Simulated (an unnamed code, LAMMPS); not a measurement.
# Structural relaxation of a frame of liquid mixture of ethanethiol and H2O from 300 K (108 atoms)

How does a frame of liquid mixture of ethanethiol and H2O from 300 K (108 atoms) relax, and what do bonds, charges and levels look like afterwards?

Calculated with the unnamed code; Kohn-Sham DFT, LDA, PAW (set soft_2), plane waves.

### 1. The starting structure

The cell holds 108 atoms: 18 C, 9 S, 72 H and 9 O. Cell: a = 11.120 Å, b = 11.120 Å, c = 11.120 Å, α = 90.0°, β = 90.0°, γ = 90.0°. 9 ethanethiol, 9 H2O placed at random, at 0.871 g/cm³; overlaps pushed apart, then 10 ps at 450 K with MMFF94 bonds, angles, torsions, charges and radii (Halgren, J. Comput. Chem. 17, 490 (1996)) in harmonic and 12-6 forms; SPC/E water (Berendsen, Grigera and Straatsma, J. Phys. Chem. 91, 6269 (1987)). Snapshot after 20 ps at 300 K and fixed volume.

Before any run, some limits are plain. The network of contacts between molecules at the start is that of the classical potential that made the cell. The functional has no dispersion term, which matters for the binding between molecules or layers, where LDA binds through overlap of densities alone. The Brillouin zone is sampled at Γ only, in a cell whose shortest periodic width is 11 Å.

### 2. Single point at the start

The forces at the start show how far the geometry lies from a minimum of this functional.

File input.yaml:

```yaml
crystal:
  lattice:
    - [11.1203, 0.0, 0.0]
    - [0.0, 11.1203, 0.0]
    - [0.0, 0.0, 11.1203]
  atoms:
    - { symbol: C, position: [0.26042, 0.03493, 0.37013] }
    - { symbol: C, position: [0.19052, 0.97137, 0.4705] }
    - { symbol: S, position: [0.03425, 0.97385, 0.44246] }
    - { symbol: H, position: [0.35125, 0.04666, 0.39059] }
    [... 98 atom lines left out ...]
    - { symbol: O, position: [0.89041, 0.32088, 0.83968] }
    - { symbol: H, position: [0.95362, 0.25832, 0.82639] }
    - { symbol: H, position: [0.92185, 0.40116, 0.81413] }
    - { symbol: O, position: [0.33494, 0.38141, 0.73962] }
    - { symbol: H, position: [0.30982, 0.46334, 0.71236] }
    - { symbol: H, position: [0.29517, 0.31922, 0.68826] }
kpoints:
  mp_grid: { grid: [1, 1, 1] }
hamiltonian:
  xc: lda
scf:
  occupations: { method: fixed }
output:
  forces: true
  stress: true
  populations: true
  dos:
    method: { smearing: { sigma: 0.08 } }
    de: 0.1
    projected: { site_lists: { C: [C], H: [H], O: [O], S: [S] } }
  eigenvalues: true
```

The run is started by

```bash
dft run input.yaml --threads 4 --pin off --max-ram 8192MiB --backend cpu --events-out ev --progress --plain --runs-dir out
```

It took 9.7 s on 4 threads of Arm Neoverse V2, shared host; peak memory 1.2 GiB; 37 s of CPU time.

Numbers from this run:

```
free energy                                      : -18326.8217 eV
free energy per atom                             : -169.6928 eV/atom
SCF cycles                                       : 10
pressure                                         : 0.189 GPa
r.m.s. force component                           : 0.7933 eV/Å
longest force                                    : 4.029 eV/Å
Fermi energy                                     : -0.9856 eV
gap (highest filled to lowest empty level) : 2.735 eV
spilling of the projection                       : 0.01265
```

The r.m.s. force component of 0.79 eV/Å and the pressure of 0.19 GPa set the starting point.

Length of the force by element:

| element | coordination | atoms | mean length of the force (eV/Å) | spread | least | most |
| --- | --- | --- | --- | --- | --- | --- |
| C | all | 18 | 1.90 | 1.02 | 0.181 | 4.03 |
| H | all | 72 | 0.964 | 0.662 | 0.185 | 3.89 |
| O | all | 9 | 0.738 | 0.403 | 0.176 | 1.52 |
| S | all | 9 | 1.23 | 0.463 | 0.428 | 2.14 |

### 3. Cell and atoms relaxed

Cell and atoms are freed together, to release stress as well as forces.

input.yaml, the sections that differ from step 2:

```yaml
output:
  forces: true
relax:
  f_tol: 0.05
  max_steps: 200
  cell: {}
# crystal, kpoints, hamiltonian, scf: as in step 2
```

Run time: 4.9 min. Hardware: 4 threads; peak memory 1.1 GiB; 18 min of CPU time.

The steps of the relaxation (22 of 71):

| step | energy less that of the first step (eV) | largest force component (eV/Å) | pressure (GPa) | volume (Å³) |
| --- | --- | --- | --- | --- |
| 1 | 0.0000 | 3.9896 | 0.19 | 1375.15 |
| 4 | -5.5702 | 0.7233 | -0.48 | 1194.26 |
| 8 | -6.8641 | 0.3434 | -0.24 | 1079.97 |
| 11 | -7.2139 | 0.9255 | -0.11 | 1068.53 |
| 14 | -7.5133 | 0.7182 | -0.05 | 1051.54 |
| 18 | -7.7745 | 0.3178 | -0.17 | 1039.10 |
| 21 | -7.8806 | 0.4065 | -0.04 | 1037.05 |
| 24 | -7.9659 | 0.1572 | -0.03 | 1031.56 |
| 28 | -8.0994 | 0.1380 | -0.12 | 1019.03 |
| 31 | -8.1764 | 0.1235 | -0.13 | 1018.60 |
| 34 | -8.2615 | 0.2812 | -0.02 | 1010.48 |
| 38 | -8.3901 | 0.3634 | -0.03 | 1001.66 |
| 41 | -8.4385 | 0.4337 | 0.00 | 999.39 |
| 44 | -8.5011 | 0.2525 | -0.07 | 994.33 |
| 48 | -8.5061 | 0.1992 | 0.03 | 990.71 |
| 51 | -8.3231 | 0.0741 | 0.01 | 967.21 |
| 54 | -8.3680 | 0.1692 | -0.09 | 957.64 |
| 58 | -8.3624 | 0.4293 | 0.23 | 962.36 |
| 61 | -8.4049 | 0.0859 | -0.02 | 961.36 |
| 64 | -8.4047 | 0.0443 | -0.05 | 963.91 |
| 68 | -8.3363 | 0.0314 | -0.07 | 966.03 |
| 71 | -8.3396 | 0.0269 | 0.00 | 961.18 |

Relaxation steps 33, 40, 48, 58 were tried and not accepted.

| cell as run | before | after | change |
| --- | --- | --- | --- |
| a (Å) | 11.120 | 9.658 | -13.1 % |
| b (Å) | 11.120 | 9.710 | -12.7 % |
| c (Å) | 11.120 | 10.338 | -7.0 % |
| α (°) | 90.00 | 84.75 | -5.8 % |
| β (°) | 90.00 | 93.82 | +4.2 % |
| γ (°) | 90.00 | 86.51 | -3.9 % |
| volume (Å³/atom) | 12.73 | 8.90 | -30.1 % |

The atoms that moved most (Å, as changes of fractional coordinates times the final cell):

| atom | dx | dy | dz | length |
| --- | --- | --- | --- | --- |
| H81 | 0.482 | 2.448 | -0.927 | 2.661 |
| H40 | -0.080 | -2.509 | 0.206 | 2.518 |
| H72 | 0.998 | 1.944 | 0.346 | 2.212 |
| H26 | -1.433 | -1.558 | 0.488 | 2.172 |
| H77 | 0.292 | 0.648 | -2.007 | 2.129 |
| H44 | 1.809 | -0.809 | 0.623 | 2.077 |
| H42 | -0.408 | -1.470 | -1.201 | 1.941 |
| H86 | -1.135 | 1.268 | -0.644 | 1.819 |

The relaxation changed the energy by -77.2 meV/atom, and atoms moved by 1.1 Å r.m.s., 2.7 Å at most.

### 4. Local order after relaxation

Bonds before and after, by the cutoffs listed below:

| pair | bonds before | bonds after | mean before (Å) | mean after (Å) | spread before (Å) | spread after (Å) |
| --- | --- | --- | --- | --- | --- | --- |
| H-C | 45 | 45 | 1.090 | 1.104 | 0.032 | 0.002 |
| H-O | 18 | 18 | 1.000 | 1.011 | 0.000 | 0.020 |
| H-S | 9 | 9 | 1.354 | 1.374 | 0.025 | 0.012 |
| C-C | 9 | 9 | 1.509 | 1.498 | 0.018 | 0.002 |
| C-S | 9 | 9 | 1.805 | 1.811 | 0.037 | 0.005 |

Density 1.25 g/cm³, 8.900 Å³ an atom.

g(r), total and by pair (bins of 0.2 Å):

| r (Å) | total | H-H | H-C | H-O | H-S | C-C | C-O |
| --- | --- | --- | --- | --- | --- | --- | --- |
| 0.90 | 0.41 | 0.00 | 0.00 | 3.73 | 0.00 | 0.00 | 0.00 |
| 1.10 | 3.08 | 0.00 | 10.50 | 6.70 | 0.00 | 0.00 | 0.00 |
| 1.30 | 0.31 | 0.00 | 0.00 | 0.00 | 2.81 | 0.00 | 0.00 |
| 1.50 | 0.49 | 0.06 | 0.00 | 1.80 | 0.00 | 9.63 | 0.00 |
| 1.70 | 1.02 | 2.08 | 0.00 | 0.83 | 0.00 | 0.00 | 0.00 |
| 1.90 | 0.25 | 0.08 | 0.00 | 0.33 | 0.00 | 0.00 | 0.00 |
| 2.10 | 1.15 | 0.97 | 2.84 | 0.14 | 0.65 | 0.00 | 0.00 |
| 2.30 | 0.74 | 0.91 | 0.26 | 0.55 | 1.94 | 0.00 | 0.00 |
| 2.50 | 1.21 | 2.06 | 0.38 | 0.56 | 0.69 | 0.00 | 0.00 |
| 2.70 | 0.74 | 0.79 | 0.57 | 0.63 | 0.65 | 0.00 | 0.00 |
| 2.90 | 0.94 | 0.81 | 0.92 | 2.01 | 1.38 | 0.00 | 0.00 |
| 3.10 | 1.15 | 1.15 | 1.02 | 1.41 | 1.67 | 0.23 | 0.71 |
| 3.30 | 0.87 | 0.74 | 0.97 | 1.19 | 0.96 | 0.41 | 1.07 |
| 3.50 | 0.99 | 0.93 | 0.99 | 1.00 | 0.86 | 1.73 | 1.97 |
| 3.70 | 1.15 | 1.03 | 1.08 | 1.07 | 0.98 | 0.89 | 2.42 |
| 3.90 | 1.04 | 1.17 | 0.91 | 0.74 | 0.74 | 0.93 | 1.58 |
| 4.10 | 0.89 | 0.83 | 0.91 | 0.92 | 0.92 | 1.12 | 1.24 |
| 4.30 | 1.06 | 1.01 | 1.23 | 1.09 | 0.99 | 1.02 | 1.14 |
| 4.50 | 0.98 | 0.93 | 1.08 | 1.01 | 0.93 | 0.93 | 0.81 |
| 4.70 | 1.02 | 1.09 | 0.80 | 1.17 | 1.26 | 0.95 | 0.85 |

Bonds by pair of elements; cutoffs follow the first minimum of g(r), held within bounds set by covalent radii, and pairs that aren't listed don't count as bonded:

| pair A-B | cutoff (Å) | bonds | mean length (Å) | spread (Å) | shortest (Å) | B about A | A about B |
| --- | --- | --- | --- | --- | --- | --- | --- |
| H-C | 1.34 | 45 | 1.10 | 0.002 | 1.10 | 0.625 | 2.5 |
| H-O | 1.21 | 18 | 1.01 | 0.02 | 0.985 | 0.25 | 2 |
| H-S | 1.7 | 9 | 1.37 | 0.012 | 1.36 | 0.125 | 1 |
| C-C | 1.85 | 9 | 1.50 | 0.002 | 1.50 | 1 | 1 |
| C-S | 2.21 | 9 | 1.81 | 0.005 | 1.80 | 0.5 | 1 |

How many atoms have how many bonded neighbours:

| element | mean | 1 | 2 | 4 |
| --- | --- | --- | --- | --- |
| C | 4 | 0 | 0 | 18 |
| H | 1 | 72 | 0 | 0 |
| O | 2 | 0 | 9 | 0 |
| S | 2 | 0 | 9 | 0 |

Bond angles, per cent of each kind in bins of 5°:

| angle (°) | C-C-H | H-C-H | H-C-S |
| --- | --- | --- | --- |
| 100–105 | 0.0 | 0.0 | 38.9 |
| 105–110 | 11.1 | 100.0 | 61.1 |
| 110–115 | 88.9 | 0.0 | 0.0 |

Bond angles (no mean is given where the spread exceeds 20°):

| angle | count | mean (°) | spread (°) |
| --- | --- | --- | --- |
| C-C-H | 45 | 111 | 0.9 |
| H-C-H | 36 | 108 | 0.6 |
| H-C-S | 18 | 106 | 1.8 |
| C-C-S | 9 | 113 | 1 |
| C-S-H | 9 | 96.4 | 1 |

For some of the pairs, g(r) has its first main peak near 1.8 Å (H-H), 1.1 Å (H-C), 1.0 Å (H-O), 1.4 Å (H-S), 1.5 Å (C-C) and 3.7 Å (C-O). By these cutoffs all C atoms have 4, all H atoms have 1, all O atoms have 2 and all S atoms have 2 bonded neighbours. The C-C-H angle averages 111° with a spread of 0.9°.

### 5. Single point at the relaxed geometry

One more single point at the end of the walk gives the fuller output and checks the residual forces.

File input.yaml:

```yaml
crystal:
  lattice:
    - [9.64773, 0.30305, -0.34026]
    - [0.30305, 9.69463, 0.46389]
    - [-0.34026, 0.46389, 10.32194]
  atoms:
    - { symbol: C, position: [0.26485, 0.00605, 0.39342] }
    - { symbol: C, position: [0.17656, 0.95439, 0.49932] }
    - { symbol: S, position: [0.99253, 0.99364, 0.455] }
    - { symbol: H, position: [0.37519, 0.97317, 0.41962] }
    [... 98 atom lines left out ...]
    - { symbol: O, position: [0.93548, 0.33341, 0.87273] }
    - { symbol: H, position: [0.99221, 0.26054, 0.83001] }
    - { symbol: H, position: [0.96485, 0.42622, 0.84347] }
    - { symbol: O, position: [0.32511, 0.42339, 0.66504] }
    - { symbol: H, position: [0.27075, 0.49001, 0.71126] }
    - { symbol: H, position: [0.25299, 0.37042, 0.61388] }
kpoints:
  mp_grid: { grid: [1, 1, 1] }
hamiltonian:
  xc: lda
scf:
  occupations: { method: fixed }
output:
  forces: true
  stress: true
  populations: true
  dos:
    method: { smearing: { sigma: 0.08 } }
    de: 0.1
    projected: { site_lists: { C: [C], H: [H], O: [O], S: [S] } }
  eigenvalues: true
  write_density: true
  write_potential: true
  volumetric_format: npy
  elf: true
```

Wall time 7.4 s (4 threads); peak memory 0.94 GiB; 27 s of CPU time.

The run gave:

```yaml
free_energy: -18335.1612 eV
free_energy_per_atom: -169.7700 eV/atom
scf_cycles: 9
pressure: 0.005123 GPa
r_m_s_force_component: 0.00789 eV/Å
longest_force: 0.03224 eV/Å
fermi_energy: 0.2948 eV
spacing_of_highest_filled_and_lowest_empty_level: 4.002 eV
spilling_of_the_projection: 0.01032
```

Löwdin charges by element (they lack the spilled electrons, 0.024 e an atom on average):

| element | coordination | atoms | mean charge (e) | spread | least | most |
| --- | --- | --- | --- | --- | --- | --- |
| C | all | 18 | -0.407 | 0.0619 | -0.478 | -0.34 |
| H | all | 72 | 0.222 | 0.0821 | 0.108 | 0.378 |
| O | all | 9 | -0.684 | 0.0191 | -0.723 | -0.649 |
| S | all | 9 | 0.0117 | 0.019 | -0.0234 | 0.047 |

States in the cell by windows of 1 eV, zero at the Fermi level; the larger projections on atomic orbitals stand beside the total:

| from (eV) | to (eV) | total | H s | C p | S p | O p |
| --- | --- | --- | --- | --- | --- | --- |
| -10 | -9 | 15.5 | 5.4 | 2.9 | 1.1 | 0.1 |
| -9 | -8 | 6.4 | 2.0 | 0.5 | 0.3 | 2.6 |
| -8 | -7 | 12.0 | 3.6 | 0.1 | 0.2 | 8.0 |
| -7 | -6 | 15.6 | 4.1 | 7.0 | 1.8 | 2.0 |
| -6 | -5 | 26.7 | 6.1 | 12.3 | 3.6 | 3.3 |
| -5 | -4 | 24.2 | 4.8 | 11.2 | 3.9 | 3.2 |
| -4 | -3 | 31.1 | 8.1 | 11.4 | 3.9 | 6.1 |
| -3 | -2 | 33.6 | 7.4 | 9.7 | 7.3 | 7.8 |
| -2 | -1 | 14.7 | 0.7 | 1.2 | 1.4 | 11.1 |
| -1 | 0 | 17.5 | 1.0 | 1.1 | 14.1 | 1.0 |
| 0 | 1 | 0.6 | 0.0 | 0.0 | 0.5 | 0.0 |
| 1 | 3 | 0.0 | 0.0 | 0.0 | 0.0 | 0.0 |
| 3 | 4 | 1.3 | 0.5 | 0.1 | 0.3 | 0.0 |
| 4 | 5 | 14.9 | 3.7 | 2.1 | 3.9 | 0.1 |

The curve was stored every 0.100 eV, coarse against its broadening of 0.08 eV, so these counts are rough.

With fixed occupations the program's Fermi level is the highest filled level; weight inside the gap is the broadening of levels at its edges.

Between -20 and -10 eV lie 54 more states.

The levels nearest the highest filled one (over half full), pooled over k-points and spins:

| level less the highest filled one (eV) | occupation |
| --- | --- |
| -0.558 | 2 |
| -0.467 | 2 |
| -0.337 | 2 |
| -0.279 | 2 |
| -0.232 | 2 |
| 0 | 2 |
| 4.00 | 0 |
| 4.30 | 0 |
| 4.36 | 0 |
| 4.42 | 0 |
| 4.60 | 0 |
| 4.76 | 0 |

Mean Löwdin charges: C -0.41, H +0.22, O -0.68, S +0.01 e (they miss 1.0 % of the electrons, so they add up to more than the cell's charge).

Runs without a result: total_charge = -1 (refused).

1 further run on a deliberately doubtful input is not shown.

### 6. Summary of results

| Property | Result |
| --- | --- |
| energy change in the relaxation | -77.22 meV/atom |
| r.m.s. displacement | 1.079 Å |
| largest displacement | 2.661 Å |
| free energy per atom | -169.7700 eV/atom |
| pressure | 0.005123 GPa |
| r.m.s. force component | 0.00789 eV/Å |
| gap (highest filled to lowest empty level) | 4.002 eV |
| wall time of the 3 DFT runs | 5.2 min |

**Reading.** Relaxation lowers the energy by 77.2 meV/atom and moves atoms by 1.1 Å r.m.s.; the r.m.s. force component goes from 0.79 to 0.0079 eV/Å, the pressure goes from 0.19 to 0.0051 GPa, and the gap from 2.74 to 4.00 eV. Displacements are taken in the final cell, so they leave out its strain. By the final cutoffs no bond was broken or made. The cell shrank by 30.1 % in volume. From the first step to the last the energy fell by 8.340 eV, and the largest move was 2.66 Å (H81). The H-S bonds change most in mean length: from 1.354 Å (spread 0.025) to 1.374 Å (spread 0.012). With the cutoffs above, all C atoms have 4, all H atoms have 1, all O atoms have 2 and all S atoms have 2 bonded neighbours. Filled and empty levels are parted by 4.00 eV (at Γ alone); a local or semilocal functional tends to put such gaps too low. In a disordered cell it changes from sample to sample and from frame to frame.

Caveats: The network of contacts between molecules at the start is that of the classical potential that made the cell; in DFT atoms moved by 1.1 Å r.m.s.

[Logs are printed without paths, hosts, clocks, repeated set-up lines and the standing remarks that a program may print on its own settings, such as how far it seeks lower states.]

[Hosts, paths, dates, database ids (printed as entryN), source tags and the programs' standing remarks are cut or masked in the printed files.]

[The MMFF94 radii named for the starting cell were scaled by 0.96; in molecules described by MMFF94, hydrogen bound to N, O or S took a small fixed 12-6 site in their place.]
